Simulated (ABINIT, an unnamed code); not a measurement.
**A GW chain in ABINIT: Sr3AsN (Pm-3m)**

Aim: the G0W0 gap of Sr3AsN (Pm-3m) on PBEsol, step by step.

Method: PBEsol and many-body steps on it, plane waves, in ABINIT 10.8.3.

## (1) The structure

Symmetry: Pm-3m, No. 221, cubic system. Conventional cell: a = 5.096 Å, b = 5.096 Å, c = 5.096 Å, α = 90.00°, β = 90.00°, γ = 90.00°. Nearest to Sr lie 2 N at 2.55 Å and 4 As at 3.60 Å and 8 Sr at 3.60 Å. Nearest to As lie 12 Sr at 3.60 Å. Nearest to N lie 6 Sr at 2.55 Å. Farther neighbours and most contacts between anions are not listed.

The cell and positions are those that the Materials Project relaxed with its own functionals (PBE, PBE+U or r2SCAN), kept fixed.

## (2) Ground state

This step: ABINIT 10.8.3; DFT, PBEsol, plane waves, norm-conserving pseudopotentials.

The ground-state density comes first.

The input, run.abi:

```
acell 3*1.0 Angstrom
rprim 
  5.095669390000 0.000000000000 0.000000000000
  0.000000000000 5.095669390000 0.000000000000
  0.000000000000 0.000000000000 5.095669390000
ntypat 3
znucl 38 33 7
natom 5
typat 1 1 1 2 3
xred 
  0.000000000000 0.500000000000 0.500000000000
  0.500000000000 0.000000000000 0.500000000000
  0.500000000000 0.500000000000 0.000000000000
  0.000000000000 0.000000000000 0.000000000000
  0.500000000000 0.500000000000 0.500000000000
pp_dirpath "pseudos"
pseudos "Sr.upf, As.upf, N.upf"
ecut 44
ngkpt 4 4 4
nshiftk 1
shiftk 0 0 0
kptopt 1
chksymbreak 0
nband 35
occopt 1
tolvrs 1e-10
nstep 60
prtwf 0
optforces 0
optstress 0
indata_prefix "in"
outdata_prefix "out"
tmpdata_prefix "tmp"
```

The run is started by

```console
OMP_NUM_THREADS=1 mpirun -n 4 abinit run.abi > log
```

Numbers of over 12 decimals in the logs are rounded to 6 here.

What it wrote:

```text
.Version 10.8.3 of ABINIT. v10.8.2 released Aug 2026.

 Symmetries : space group Pm -3 m (#221); Bravais cP (primitive cubic)
================================================================================
 Values of the parameters that define the memory need of the present run
     intxc =       0    ionmov =       0      iscf =       7    lmnmax =       6
     lnmax =       6     mgfft =      60  mpssoang =       3    mqgrid =    3001
     natom =       5  nloc_mem =       1    nspden =       1   nspinor =       1
    nsppol =       1      nsym =      48    n1xccc =    2501    ntypat =       3
    occopt =       1   xclevel =       2
-    mband =          35        mffmem =           1         mkmem =           3
       mpw =       12481          nfft =      216000          nkpt =          10
================================================================================
  Rough estimation (10% accuracy) of disk space for files :
================================================================================

--------------------------------------------------------------------------------
------------- Echo of variables that govern the present computation ------------
--------------------------------------------------------------------------------
 -outvars: echo values of preprocessed input variables --------
            acell      1.8897261259E+00  1.8897261259E+00  1.8897261259E+00 Bohr

      chksymbreak           0
             ecut      4.40000000E+01 Hartree
-          fftalg         312

              ixc     -116133
              kpt      0.00000000E+00  0.00000000E+00  0.00000000E+00
                       2.50000000E-01  0.00000000E+00  0.00000000E+00
                       5.00000000E-01  0.00000000E+00  0.00000000E+00
                       2.50000000E-01  2.50000000E-01  0.00000000E+00
                       5.00000000E-01  2.50000000E-01  0.00000000E+00
                       5.00000000E-01  5.00000000E-01  0.00000000E+00
                       2.50000000E-01  2.50000000E-01  2.50000000E-01
                       5.00000000E-01  2.50000000E-01  2.50000000E-01
                       5.00000000E-01  5.00000000E-01  2.50000000E-01
                       5.00000000E-01  5.00000000E-01  5.00000000E-01
         kptrlatt        4    0    0      0    4    0      0    0    4
          kptrlen      3.85176783E+01
P           mkmem           3
            natom           5
            nband          35
            ngfft          60      60      60
             nkpt          10
            nstep          60
             nsym          48
           ntypat           3
              occ      2.000000  2.000000  2.000000  2.000000  2.000000  2.000000
                       2.000000  2.000000  2.000000  2.000000  2.000000  2.000000
                       2.000000  2.000000  2.000000  2.000000  2.000000  2.000000
                       2.000000  2.000000  2.000000  2.000000  2.000000  2.000000
                       2.000000  2.000000  2.000000  2.000000  2.000000  0.000000
                       0.000000  0.000000  0.000000  0.000000  0.000000
        optforces           0
        optstress           0
            prtwf           0
            rprim      5.0956693900E+00  0.0000000000E+00  0.0000000000E+00
                       0.0000000000E+00  5.0956693900E+00  0.0000000000E+00
[...]
spgroup         221

           tolvrs      1.00000000E-10

             xred      0.0000000000E+00  5.0000000000E-01  5.0000000000E-01
[...]
znucl       38.00000   33.00000    7.00000

================================================================================

 chkinp: Checking input parameters for consistency.

================================================================================
== DATASET  1 ==================================================================
-   mpi_nproc: 4, omp_nthreads: 1 (-1 if OMP is not activated)

--- !DatasetInfo
iteration_state: {dtset: 1, }
dimensions: {natom: 5, nkpt: 10, mband: 35, nsppol: 1, nspinor: 1, nspden: 1, mpw: 12481, }
cutoff_energies: {ecut:  44.0, pawecutdg:  -1.0, }
electrons: {nelect:   5.80000000E+01, charge:   0.00000000E+00, occopt:   1.00000000E+00, tsmear:   1.00000000E-02, }

 Real(R)+Recip(G) space primitive vectors, cartesian coordinates (Bohr,Bohr^-1):
 R(1)=  9.6294196  0.0000000  0.0000000  G(1)=  0.1038484  0.0000000  0.0000000
 R(2)=  0.0000000  9.6294196  0.0000000  G(2)=  0.0000000  0.1038484  0.0000000
 R(3)=  0.0000000  0.0000000  9.6294196  G(3)=  0.0000000  0.0000000  0.1038484
 Unit cell volume ucvol=  8.9289488E+02 bohr^3
 Angles (23,13,12)=  9.00000000E+01  9.00000000E+01  9.00000000E+01 degrees

 getcut: wavevector=  0.0000  0.0000  0.0000  ngfft=  60  60  60
         ecut(hartree)=     44.000   => boxcut(ratio)=   2.08670

--- Pseudopotential description ------------------------------------------------
- Sr Generated using ONCVPSP code by D. R. Hamann
- 38.00000  10.00000  180301                  znucl, zion, pspdat
12 -116133 2 -1 1834                          pspcod,pspxc,lmax,lloc,mmax
     nproj     2     2     2
  pspatm : epsatm=   12.48409843
         --- l  ekb(1:nproj) -->
[...]
pspatm: atomic psp has been read  and splines computed

- As Generated using ONCVPSP code by D. R. Hamann
- 33.00000  23.00000  180301                  znucl, zion, pspdat
12 -116133 2 -1 1342                          pspcod,pspxc,lmax,lloc,mmax
     nproj     2     2     2
  pspatm : epsatm=   24.49033745
         --- l  ekb(1:nproj) -->
[...]
pspatm: atomic psp has been read  and splines computed

- N Generated using ONCVPSP code by D. R. Hamann
-  7.00000   5.00000  180301                  znucl, zion, pspdat
12 -116133 1 -1 1058                          pspcod,pspxc,lmax,lloc,mmax
     nproj     2     2     0
  pspatm : epsatm=    5.26508482
         --- l  ekb(1:nproj) -->
[...]
pspatm: atomic psp has been read  and splines computed

   3.89804762E+03                                ecore*ucvol(ha*bohr**3)
--------------------------------------------------------------------------------

_setup2: Arith. and geom. avg. npw (full set) are   12454.984   12454.966

================================================================================

--- !BeginCycle
iteration_state: {dtset: 1, }
solver: {iscf: 7, nstep: 60, nline: 4, wfoptalg: 0, }
tolerances: {tolvrs: 1.00E-10, }

     iter   Etot(hartree)      deltaE(h)  residm     vres2
 ETOT  1  -414.28134371244    -4.143E+02 1.052E+00 6.541E+03
 ETOT  2  -417.23131790900    -2.950E+00 3.314E-02 8.196E+03
 ETOT  3  -418.07032437894    -8.390E-01 2.289E-02 8.232E+02
 ETOT  4  -417.97309625006     9.723E-02 3.756E-03 1.575E+03
 ETOT  5  -418.17776407652    -2.047E-01 1.665E-03 3.576E+01
 ETOT  6  -418.17300155008     4.763E-03 3.289E-04 5.940E+01
 ETOT  7  -418.18003496244    -7.033E-03 4.214E-05 2.294E+00
 ETOT  8  -418.18017025007    -1.353E-04 1.025E-05 4.523E-01
 ETOT  9  -418.18021826574    -4.802E-05 2.518E-06 4.120E-03
 ETOT 10  -418.18021865607    -3.903E-07 1.252E-06 7.012E-04
 ETOT 11  -418.18021875181    -9.574E-08 3.208E-07 2.443E-05
 ETOT 12  -418.18021875527    -3.464E-09 1.663E-07 3.242E-07
 ETOT 13  -418.18021875527     6.082E-12 4.270E-08 4.112E-10
 ETOT 14  -418.18021875527    -6.139E-12 2.246E-08 6.819E-11

 At SCF step   14       vres2   =  6.82E-11 < tolvrs=  1.00E-10 =>converged.

--- !ResultsGS
iteration_state: {dtset: 1, }
comment   : Summary of ground state results
lattice_vectors:
- [  9.6294196,   0.0000000,   0.0000000, ]
- [  0.0000000,   9.6294196,   0.0000000, ]
- [  0.0000000,   0.0000000,   9.6294196, ]
lattice_lengths: [   9.62942,    9.62942,    9.62942, ]
lattice_angles: [ 90.000,  90.000,  90.000, ] # degrees, (23, 13, 12)
lattice_volume:   8.9289488E+02
convergence: {deltae: -6.139E-12, res2:  6.819E-11, residm:  2.246E-08, diffor:  0.000E+00, }
etotal    :  -4.18180219E+02
entropy   :   0.00000000E+00
fermie    :   2.37106710E-01
cartesian_stress_tensor: null
pressure_GPa: null
xred      :
- [  0.0000E+00,   5.0000E-01,   5.0000E-01, Sr]
- [  5.0000E-01,   0.0000E+00,   5.0000E-01, Sr]
- [  5.0000E-01,   5.0000E-01,   0.0000E+00, Sr]
- [  0.0000E+00,   0.0000E+00,   0.0000E+00, As]
- [  5.0000E-01,   5.0000E-01,   5.0000E-01,  N]
cartesian_forces: null
force_length_stats: {min: null, max: null, mean: null, }

 Integrated electronic density in atomic spheres:
 ------------------------------------------------
 Atom  Sphere_radius  Integrated_density
[...]
================================================================================

 ----iterations are completed or convergence reached----

 Mean square residual over all n,k,spin=   90.076E-12; max=  22.460E-09
 reduced coordinates (array xred) for    5 atoms
[...]
0.500000000000      0.000000000000      0.500000000000
       0.500000000000      0.500000000000      0.000000000000
       0.000000000000      0.000000000000      0.000000000000
       0.500000000000      0.500000000000      0.500000000000
 rms dE/dt=  0.0000E+00; max dE/dt=  0.0000E+00; dE/dt below (all hartree)
    1       0.000000000000      0.000000000000      0.000000000000
    2       0.000000000000      0.000000000000      0.000000000000
    3       0.000000000000      0.000000000000      0.000000000000
    4       0.000000000000      0.000000000000      0.000000000000
    5       0.000000000000      0.000000000000      0.000000000000

 cartesian coordinates (angstrom) at end:
    1      0.000000     2.547835     2.547835
    2      2.547835     0.000000     2.547835
    3      2.547835     2.547835     0.000000
    4      0.000000     0.000000     0.000000
    5      2.547835     2.547835     2.547835
 length scales=  1.889726125908  1.889726125908  1.889726125908 bohr
              =  1.000000000000  1.000000000000  1.000000000000 angstroms
 prteigrs : about to open file out_EIG
 Fermi (or HOMO) energy (hartree) =   0.23711   Average Vxc (hartree)=  -0.35195
 Eigenvalues (hartree) for nkpt=  10  k points:
 kpt#   1, nband= 35, wtk=  0.01563, kpt=  0.0000  0.0000  0.0000 (reduced coord)
  -6.52070   -4.44485   -4.44485   -4.44485   -1.04462   -1.03971   -1.03971   -1.03215
  -1.03215   -1.03215   -1.03212   -1.03212   -0.39801   -0.39801   -0.39801   -0.38475
  -0.38475   -0.38475   -0.37068   -0.37068   -0.37068   -0.20151   -0.11467    0.20455
   0.20455    0.20455    0.23711    0.23711    0.23711    0.25192    0.25350    0.25350
   0.28854    0.28854    0.28854
 prteigrs : prtvol=0 or 1, do not print more k-points.

--- !EnergyTerms
iteration_state     : {dtset: 1, }
comment             : Components of total free energy in Hartree
kinetic             :  1.70697144952763E+02
hartree             :  1.62555836146496E+02
xc                  : -5.53740088184304E+01
Ewald energy        : -1.96775600798133E+02
psp_core            :  4.36562883461525E+00
local_psp           : -4.41788135588003E+02
non_local_psp       : -6.18610834845825E+01
total_energy        : -4.18180218755274E+02
total_energy_eV     : -1.13792634529786E+04
band_energy         : -6.16052861305028E+01

== END DATASET(S) ==============================================================
================================================================================

 -outvars: echo values of variables after computation  --------
           etotal     -4.1818021876E+02
            nband          35
             nkpt          10
          spgroup         221
 [... the other variables as echoed above ...]

 Calculation completed.
```

The job ended after 74 s (4 MPI ranks of AMD EPYC 7R32 (Zen 2), shared host; peak memory 0.63 GiB).

This step gave:

| Quantity | Value |
| --- | --- |
| total energy | -11379.2635 eV |
| gap | 0.4030 eV |
| k of the valence top | 0, 0, 0 |
| k of the conduction bottom | 0, 0, 0 |
| least direct gap | 0.4030 eV |

The gap is direct, at Γ.

(Part 1 of 3 ends here.)

[Paths, hosts, dates, memory and timing lines, banners, echoed tables and standing remarks are left out of the program output.]

[Logs are printed without paths, hosts, clocks, repeated set-up lines and the standing remarks that a program may print on its own settings, such as how far it seeks lower states.]

[Runs of the session that timed out or met a known fault of the program may be left out.]

[Hosts, paths, dates, database ids (printed as entryN), source tags and the programs' standing remarks are cut or masked in the printed files.]

[G0W0 gaps are taken among the corrected bands and points alone; a level outside them can change the order at an edge.]

[Where the unnamed code stands beside ABINIT at settings called matched, ABINIT's density can come from a denser mesh and the files from another edition; pairs whose starting gaps differed by over 0.03 eV were left out, so agreement reads better than it is.]
